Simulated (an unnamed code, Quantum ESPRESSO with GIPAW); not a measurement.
## Li2O: from the crystal structure to its NMR spectrum

What would the 7Li NMR spectrum of Li2O look like, and which site gives which line?

Main program and level: Quantum ESPRESSO with GIPAW 8.0dev (patched build); DFT, PBE, plane-wave PAW (pslibrary 1.0.0 recipes), scalar-relativistic, GIPAW; a patched development version of the program.

**1. Starting point**

Symmetry: R-3m, No. 166, trigonal system. Conventional cell: a = 3.624 Å, b = 3.624 Å, c = 7.970 Å, α = 90.00°, β = 90.00°, γ = 120.00°. O has 8 Li at 1.97 to 2.20 Å nearest. Nearest to Li lie 4 O at 1.97 to 2.20 Å. Farther neighbours and most contacts between anions are not listed.

The cell is an entry of the Crystallography Open Database; it need not be the form that is stable at ambient conditions. A first single point, before any relaxation, gave a pressure of -10.1 GPa: the cell is larger than this functional's rest cell.

This structure had its atoms relaxed beforehand (DFT, PBE, plane-wave PAW, default files (PAW set soft_2), scalar-relativistic, the unnamed code), starting from the database entry, since shieldings follow bond lengths closely.

**2. Self-consistent run**

GIPAW is a response on top of the ground state, so the wavefunctions come first. Their errors pass straight into the induced current, hence the tight threshold. No empty states are asked for: the response is solved without them. The mesh has a spacing of 0.36 Å⁻¹ at most. The PAW files were made with ld1.x from the pslibrary 1.0.0 recipes, with GIPAW reconstruction switched on.

scf.in reads:

```
&control
  calculation = 'scf'
  prefix = 'x'
  outdir = './tmp/'
  pseudo_dir = './'
/
&system
  ibrav = 0
  nat = 3
  ntyp = 2
  ecutwfc = 55
  ecutrho = 330
  nbnd = 6
/
&electrons
  conv_thr = 1.0d-10
  mixing_beta = 0.7
  electron_maxstep = 100
/
ATOMIC_SPECIES
  O 15.999 O.pbe-n-kjpaw_psl.1.0.0-gipaw.UPF
  Li 6.940 Li.pbe-sl-kjpaw_psl.1.0.0-gipaw.UPF
CELL_PARAMETERS angstrom
  1.81200000 1.04615869 2.65666667
  -1.81200000 1.04615869 2.65666667
  0.00000000 -2.09231738 2.65666667
ATOMIC_POSITIONS crystal
  O -0.00000000 -0.00000000 -0.00000000
  Li 0.75298835 0.75298835 0.75298835
  Li 0.24701165 0.24701165 0.24701165
K_POINTS automatic
  6 6 6 0 0 0
```

Command:

```bash
$ mpirun -np 2 pw.x -nk 2 -in scf.in > scf.out
```

Log:

```text
using ibrav=0 with symmetry is DISCOURAGED, use correct ibrav instead

     bravais-lattice index     =            0
     lattice parameter (alat)  =       6.3904  a.u.
     unit-cell volume          =     203.9110 (a.u.)^3
     number of atoms/cell      =            3
     number of atomic types    =            2
     number of electrons       =        12.00
     number of Kohn-Sham states=            6
     kinetic-energy cutoff     =      55.0000  Ry
     charge density cutoff     =     330.0000  Ry
     scf convergence threshold =      1.0E-10
     mixing beta               =       0.7000
     number of iterations used =            8  plain     mixing
     Exchange-correlation= SLA-PW-PBX-PBC
                           (   1   4   3   4   0   0   0)
[...]
O                 6.00    15.99900     O ( 1.00)
     Li                3.00     6.94000     Li( 1.00)

     12 Sym. Ops., with inversion, found
[...]
number of k points=    32
[...]
Dense  grid:    20693 G-vectors     FFT dimensions: (  40,  40,  40)

     Smooth grid:    11207 G-vectors     FFT dimensions: (  32,  32,  32)

     Check: negative core charge=   -0.000004

     Initial potential from superposition of free atoms

     starting charge      11.9908, renormalised to      12.0000
     Starting wfcs are   14 randomized atomic wfcs

     Self-consistent Calculation

     iteration #  1     ecut=    55.00 Ry     beta= 0.70
     Davidson diagonalization with overlap
     ethr =  1.00E-02,  avg # of iterations =  1.0

     total energy              =     -71.66336428 Ry
     estimated scf accuracy    <       0.58010162 Ry

     iteration #  2     ecut=    55.00 Ry     beta= 0.70
     Davidson diagonalization with overlap
     ethr =  4.83E-03,  avg # of iterations =  5.8

     total energy              =     -71.84085491 Ry
     estimated scf accuracy    <       0.94263446 Ry

     iteration #  3     ecut=    55.00 Ry     beta= 0.70
     Davidson diagonalization with overlap
     ethr =  4.83E-03,  avg # of iterations =  2.0

     total energy              =     -71.77234543 Ry
     estimated scf accuracy    <       0.20130653 Ry

[...]
c_bands:  3 eigenvalues not converged
     c_bands:  4 eigenvalues not converged
     c_bands:  2 eigenvalues not converged
[...]
c_bands: 30 eigenvalues not converged on the other pools
[...]
c_bands:  4 eigenvalues not converged
     c_bands:  1 eigenvalues not converged
     c_bands: 17 eigenvalues not converged on the other pools
[...]
total energy              =     -71.99803440 Ry
[...]
iteration # 30     ecut=    55.00 Ry     beta= 0.70
     Davidson diagonalization with overlap
     ethr =  1.24E-11,  avg # of iterations =  1.6

     total energy              =     -71.99803440 Ry
     estimated scf accuracy    <          1.1E-09 Ry

     iteration # 31     ecut=    55.00 Ry     beta= 0.70
     Davidson diagonalization with overlap
     ethr =  9.20E-12,  avg # of iterations =  4.2

     End of self-consistent calculation
     [one-electron energies left out]

!    total energy              =     -71.99803440 Ry
     total all-electron energy =      -180.844940 Ry
     estimated scf accuracy    <          2.9E-11 Ry

     The total energy is the sum of the following terms:
     one-electron contribution =     -30.67940355 Ry
     hartree contribution      =      17.55835136 Ry
     xc contribution           =     -14.82779421 Ry
     ewald contribution        =     -34.64279162 Ry
     one-center paw contrib.   =      -9.40639637 Ry

     convergence has been achieved in  31 iterations
[...]
JOB DONE.
```

It converged in 31 cycles to an estimated accuracy of 3e-11 Ry, on 32 irreducible k-points.

**3. Shieldings**

The job finds the current that a weak uniform field induces (applied as a long wave, q_gipaw) and the field that this current makes at each nucleus. On atoms with p or d valence electrons much of the paramagnetic part arises close to the nucleus, where the PAW partial waves rebuild the true states. pawproj makes the reconstruction use the PAW data sets' own projectors.

nmr.in reads:

```
&inputgipaw
  job = 'nmr'
  prefix = 'x'
  tmp_dir = './tmp/'
  restart_mode = 'from_scratch'
  verbosity = 'low'
  q_gipaw = 0.01
  spline_ps = .true.
  conv_threshold = 1.0d-14
  use_nmr_macroscopic_shape = .true.
  pawproj(1) = .true.
  pawproj(2) = .true.
/
```

Command:

```bash
$ mpirun -np 2 gipaw.x -nk 2 -in nmr.in > nmr.out
```

Log:

```text
[banner, memory and clock lines left out]
[a note of our patched build left out]

     Parallelizing q-star over 1 images

     IMPORTANT: XC functional enforced from input :
     Exchange-correlation= PBE
                           (   1   4   3   4   0   0   0)
     Any further DFT definition will be discarded
     Please, verify this is what you really want

     Check: negative core charge=   -0.000004
[...]
WARNING: some symmetry operations do not permute x, y and z, so the susceptibility and the shape term are
     wrong: all shieldings move alike (in wurtzite BN nosym gave 13 and 6 ppm more at 3 and 6 points an axis).
     Run pw.x with nosym, and raise the mesh until the susceptibility stays

     alpha_pv=     86.9305 eV

     spline_ps is .false., expect some extrapolation errors

     q-space interpolation up to    66.00 Rydberg

     GIPAW job: nmr
     NMR macroscopic correction: yes
             0.6667          0.0000          0.0000
             0.0000          0.6667          0.0000
             0.0000          0.0000          0.6667
[...]
Computing the magnetic susceptibility     isolve=0    ethr=  0.1000E-13
     Starting from scratch
     k-point #    1 of    16      pool #  1
[...]
End of magnetic susceptibility calculation

     f-sum rule (1st term):
            -9.2809         -0.0000          0.0000
             0.0000         -9.2809         -0.0000
             0.0000         -0.0000         -9.2959

     f-sum rule (2nd term):
            -0.1144          0.0000         -0.0000
            -0.0000         -0.1144          0.0000
             0.0000          0.0000         -0.0995

     f-sum rule (should be    -9.3940):
            -9.3953         -0.0000          0.0000
             0.0000         -9.3953         -0.0000
             0.0000         -0.0000         -9.3954

[... susceptibilities left out ...]
     Contributions to the NMR chemical shifts: -------------------------------

     Macroscopic shape contribution in ppm:                    5.52
             5.6754          0.0000         -0.0000
            -0.0000          5.6754          0.0000
             0.0000          0.0000          5.1978

     Core contribution in ppm:

     Atom  1  O   pos: (  0.000000  0.000000 -0.000000)  core sigma:         271.07
     Atom  2  Li  pos: (  0.000000 -0.000000  1.774663)  core sigma:           0.00
     Atom  3  Li  pos: ( -0.000000  0.000000  0.582163)  core sigma:           0.00

     Bare contribution in ppm:

     Atom  1  O   pos: (  0.000000  0.000000 -0.000000)  bare sigma:          50.83
[...]
Atom  2  Li  pos: (  0.000000 -0.000000  1.774663)  bare sigma:          12.32
[...]
Atom  3  Li  pos: ( -0.000000  0.000000  0.582163)  bare sigma:          12.32
[...]
Diamagnetic contribution in ppm:

     Atom  1  O   pos: (  0.000000  0.000000 -0.000000)  dia sigma:          17.07
[...]
Atom  2  Li  pos: (  0.000000 -0.000000  1.774663)  dia sigma:          70.06
[...]
Atom  3  Li  pos: ( -0.000000  0.000000  0.582163)  dia sigma:          70.06
[...]
Paramagnetic contribution in ppm:

     Atom  1  O   pos: (  0.000000  0.000000 -0.000000)  para sigma:          67.19
[...]
Atom  2  Li  pos: (  0.000000 -0.000000  1.774663)  para sigma:          -2.52
[...]
Atom  3  Li  pos: ( -0.000000  0.000000  0.582163)  para sigma:          -2.52
[...]
Paramagnetic US occ-occ contribution in ppm:

     Atom  1  O   pos: (  0.000000  0.000000 -0.000000)  para_oo sigma:          -0.37
[...]
Atom  2  Li  pos: (  0.000000 -0.000000  1.774663)  para_oo sigma:          -0.01
[...]
Atom  3  Li  pos: ( -0.000000  0.000000  0.582163)  para_oo sigma:          -0.01
[...]
Paramagnetic US L_R Q_R contribution in ppm:

     Atom  1  O   pos: (  0.000000  0.000000 -0.000000)  para_lq sigma:        -221.25
[...]
Atom  2  Li  pos: (  0.000000 -0.000000  1.774663)  para_lq sigma:          -0.27
[...]
Atom  3  Li  pos: ( -0.000000  0.000000  0.582163)  para_lq sigma:          -0.27
[...]
Total NMR chemical shifts in ppm: ---------------------------------------
     (adopting the Simpson convention for anisotropy and asymmetry)-----------

     Atom  1  O   pos: (  0.000000  0.000000 -0.000000)  Total sigma:         190.06
           192.5698          0.0000          0.0000
             0.0000        192.5698          0.0000
             0.0000          0.0000        185.0510

     O       1    anisotropy:     -7.52    eta:    0.0000
[...]
Atom  2  Li  pos: (  0.000000 -0.000000  1.774663)  Total sigma:          85.10
            84.0844          0.0000          0.0000
             0.0000         84.0844          0.0000
             0.0000          0.0000         87.1216

     Li      2    anisotropy:      3.04    eta:    0.0000
[...]
Atom  3  Li  pos: ( -0.000000  0.000000  0.582163)  Total sigma:          85.10
[... its tensor is left out ...]
```

The f-sum rule is met to 0.0014 of 9.4 (0.01 %). Converged shieldings require that this miss be small, but a small miss does not prove them. gipaw.x warns that with these symmetry operations the susceptibility and the shape term are unreliable; the other terms are not touched.

From the symmetric part of each tensor, with principal values σ11 ≤ σ22 ≤ σ33: σ_iso is their mean, the span is σ33 − σ11 and the skew 3(σ_iso − σ22)/span. (gipaw.x prints an anisotropy in another convention.)

| site | atom no. | atoms in cell | σ_iso (ppm) | span (ppm) | skew |
| --- | --- | --- | --- | --- | --- |
| O | 1 | 1 | 184.5 | 7.0 | -1.00 |
| Li | 2 | 2 | 79.58 | 3.51 | 1.00 |

The printed totals hold a macroscopic shape term of 5.5 ppm, which is taken off the shieldings here and below (some reference lines add a sphere's term back, as they say). It is the term of a spherical sample, from the valence susceptibility, a rough estimate, since the susceptibility converges slowly and lacks part of the PAW terms, above all in hexagonal and trigonal cells. Differences within the crystal don't depend on it, but shieldings of different compounds can't be compared to better than a few ppm without it.

An axis of order three or more runs through O and Li, so two principal values coincide and the skew is ±1. In this run the largest span is that of O (site symmetry -3m), with principal values 179.9, 186.9 and 186.9 ppm.

**4. Electric field gradients**

7Li and 17O have a quadrupole moment, which couples to the field gradient and broadens the lines. The gradient is a property of the ground-state density and needs no response; it is taken from a second code that counts the whole PAW charge. C_Q = eQV_zz/h, with Q = -0.0401 barn for 7Li, -0.02558 barn for 17O.

This step: DFT, PBE, plane-wave PAW, default files (PAW set soft_2), scalar-relativistic, field gradients (unnamed code), on the same atoms.

input.yaml reads:

```yaml
crystal:
  lattice:
    - [1.812, 1.0461586878, 2.6566666667]
    - [-1.812, 1.0461586878, 2.6566666667]
    - [0.0, -2.0923173755, 2.6566666667]
  atoms:
    - { symbol: O, position: [0.0, 0.0, 0.0] }
    - { symbol: Li, position: [0.7529883533, 0.7529883533, 0.7529883533] }
    - { symbol: Li, position: [0.2470116467, 0.2470116467, 0.2470116467] }
kpoints:
  mp_grid: { grid: [6, 6, 6] }
scf:
  occupations: { method: fixed }
hamiltonian:
  xc: pbe
output:
  forces: false
  stress: false
  efg: { quadrupole_moments_barn: { O: -0.02558, Li: -0.0401 } }
```

Command:

```bash
$ dft run input.yaml --threads 2 --pin off --max-ram 4096MiB --backend cpu --events-out ev --progress --plain --runs-dir out
```

Log:

```text
[... set-up, SCF cycles and energies left out ...]
--- PAW observables at the nuclei: V_zz in 10²¹ V/m², potentials from the cell's mean, atoms counted from 1 ---
  atom   1  O  V_zz =    -2.176469   η = 0.0000   by run symmetry: allowed   C_q = +1.3462 MHz
  atom   2  Li V_zz =    -0.113136   η = 0.0000   by run symmetry: allowed   C_q = +0.1097 MHz
  atom   3  Li V_zz =    -0.113136   η = 0.0000   by run symmetry: allowed   C_q = +0.1097 MHz
[the lines on potentials at the nuclei are left out]
```

Run time: 0.38 s. Hardware: 2 threads; peak memory 0.26 GiB; 0.59 s of CPU time.

gipaw.x (job efg) gives them too; on PAW files it lacks the augmentation charge of neighbouring atoms. V_zz in 10²¹ V/m²:

| site | unnamed code | gipaw.x | η_Q, first | η_Q, second |
| --- | --- | --- | --- | --- |
| O | -2.176 | -2.003 | 0.00 | 0.00 |
| Li | -0.113 | -0.091 | 0.00 | 0.00 |

Among gradients over 0.05 the ratio is farthest from one on Li, by 20 %; the first column is used below.

Among nuclei of half-integer spin the second-order effect is largest for 17O on O (spin 5/2, C_Q 1.35 MHz): at 9.4 T it moves the centre of gravity of the MAS line by -3.7 ppm from δ_iso, and by a quarter of that at twice the field, by δ_Q = −(3/40)(C_Q/ν0)²(1 + η²/3)[I(I+1) − 3/4]/[I²(2I−1)²] × 10⁶ ppm with ν0 = 54.3 MHz.

**5. Sites, surroundings and shifts**

A shielding is counted from the bare nucleus and a shift from a reference compound, with the opposite sign. Here the reference is a mean over several measured solids, with the slope held at one.

Reference lines, from the same functional and files: 7Li: δ = (88.36 − σ), zero at aqueous Li+, fitted to 4 measured values, from Li2S, LiBr, LiCl and LiF, with a scatter of 1.00 ppm r.m.s. (this compound left out), with σ taken with the shape term of a sphere (5.5 ppm here). Kinds of site that fitted badly were split off after the misses were seen, so the scatter is that of the points kept.

Covalently bonded atoms count as neighbours within 1.18 times the sum of their radii. Otherwise a cation's neighbours lie within 1.2 times its shortest bond (1.3 for large cations, each anion's radius taken off where they differ), and an anion's are the cations that count it.

| site | atom no. | atoms in cell | surroundings | bonds (Å) | δ_iso (ppm) | C_Q (MHz) | η_Q |
| --- | --- | --- | --- | --- | --- | --- | --- |
| O | 1 | 1 | bound to Li8 | 1.97 to 2.20 | - | 1.35 | 0.00 |
| Li | 2 | 2 | LiO4 | 1.97 to 2.20 | 3.27 | 0.110 | 0.00 |

Simulated spectrum, 7Li fast MAS, 23.5 T (388.9 MHz), central transition to second order, lines broadened by 0.5 ppm; rigid lattice, with dipolar and J couplings and satellite transitions left out: a single narrow line at 3.27 ppm.

Simulated spectrum: 17O static powder, 9.4 T (54.3 MHz), central transition to second order, lines broadened by 1.5 ppm; the axis counts ppm from the isotropic position of O, as −Δσ; rigid lattice, with dipolar and J couplings and satellite transitions left out.

offset (ppm), intensity and a bar:
```
     11.3       0.00 
     10.4       0.00 
      9.5       0.00 
      8.6       0.01 
      7.8       0.01 
      6.9       0.02 #
      6.0       0.06 ##
      5.2       0.30 #########
      4.3       0.75 ######################
      4.1       0.77 #######################
      3.4       0.67 ####################
      2.6       0.53 ################
      1.7       0.46 ##############
      0.8       0.43 #############
     -0.1       0.41 ############
     -1.0       0.40 ############
     -1.8       0.39 ############
     -2.7       0.39 ############
     -3.6       0.40 ############
     -4.5       0.41 ############
     -5.4       0.42 #############
     -6.2       0.44 #############
     -7.1       0.48 ##############
     -8.0       0.53 ################
     -8.9       0.63 ###################
     -9.7       0.82 #########################
    -10.5       1.00 ##############################
    -10.6       0.99 ##############################
    -11.5       0.43 #############
    -12.3       0.08 ##
    -13.2       0.02 #
    -14.1       0.01 
    -14.9       0.01 
    -15.8       0.01 
    -16.7       0.00 
    -17.6       0.00
```

Most prominent maxima (ppm: height): 4.1: 0.77, -10.5: 1.00.

**6. Other settings and structures**

Each row names what was changed: the structure as given shows what the relaxation did; another cell volume at fixed fractional coordinates shows the pull of bond length; another mesh tests the sampling of the zone; another functional shows how far the paramagnetic term hangs on the exchange-correlation form; another file of one element tests how much hangs on the way the file is built.

Changes of σ_iso (ppm) against the run above (PBE, cutoffs 55 and 330 Ry, mesh 6×6×6). A run is marked as doubtful where the f-sum miss passes 0.015 electrons, or that much for each three atoms in larger cells (with Tl, Pb, Hg, Bi or Sn a third of that, or a mesh spacing over 0.26 Å⁻¹), or where the susceptibility is unphysically large.

| run | f-sum miss | O | Li |
| --- | --- | --- | --- |
| structure as given | 0.0015 | +0.0 | +0.03 |
| volume × 1.040 | 0.0014 | -3.0 | +0.36 |
| mesh 3×3×3 (marked) | 0.13 | -60.7 | -0.27 |
| revPBE | 0.0014 | +9.2 | +0.56 |
| file Li.pbe-s-kjpaw, cutoffs 115 and 690 Ry | 0.0012 | -0.2 | -0.07 |

The largest move is -60.7 ppm, on O, from mesh 3×3×3.

**7. Results**

| Quantity | Value |
| --- | --- |
| 7Li shift | 3.27 ppm |
| 7Li size of C_Q | 0.110 MHz |
| 17O shielding without shape term | 184.5 ppm |
| 17O size of C_Q | 1.35 MHz |

7Li has one site (LiO4), with isotropic shift 3.27 ppm and C_Q 0.11 MHz. A finer mesh and a higher cutoff were not carried through on these files. The largest change with the functional is 9.2 ppm in absolute shielding; part of that drops out once each functional has its own reference line. In PBE checks against another PAW code, field gradients made this way came out 2 to 6 % larger on O (three silicas and corundum) and 10 % smaller on Al (corundum alone). This build of gipaw.x prints that it is not audited and that its numbers are no references by themselves. It also reports spline_ps as false although the input sets it; why was not traced. The sphere term behind these shifts is unreliable in hexagonal and trigonal cells, by up to a few ppm. pw.x warned of eigenvalues not converged in some cycles of 4 ground-state runs, which then met the threshold.

[Banner, clock, file and message-heading lines were taken out of the pw.x and gipaw.x logs.]

[Logs are printed without paths, hosts, clocks, repeated set-up lines and the standing remarks that a program may print on its own settings, such as how far it seeks lower states.]

[Hosts, paths, dates, database ids (printed as entryN), source tags and the programs' standing remarks are cut or masked in the printed files.]

[Where no reference line passes its bar on scatter, no shift is given, so a measured shift of this compound may stand uncompared.]
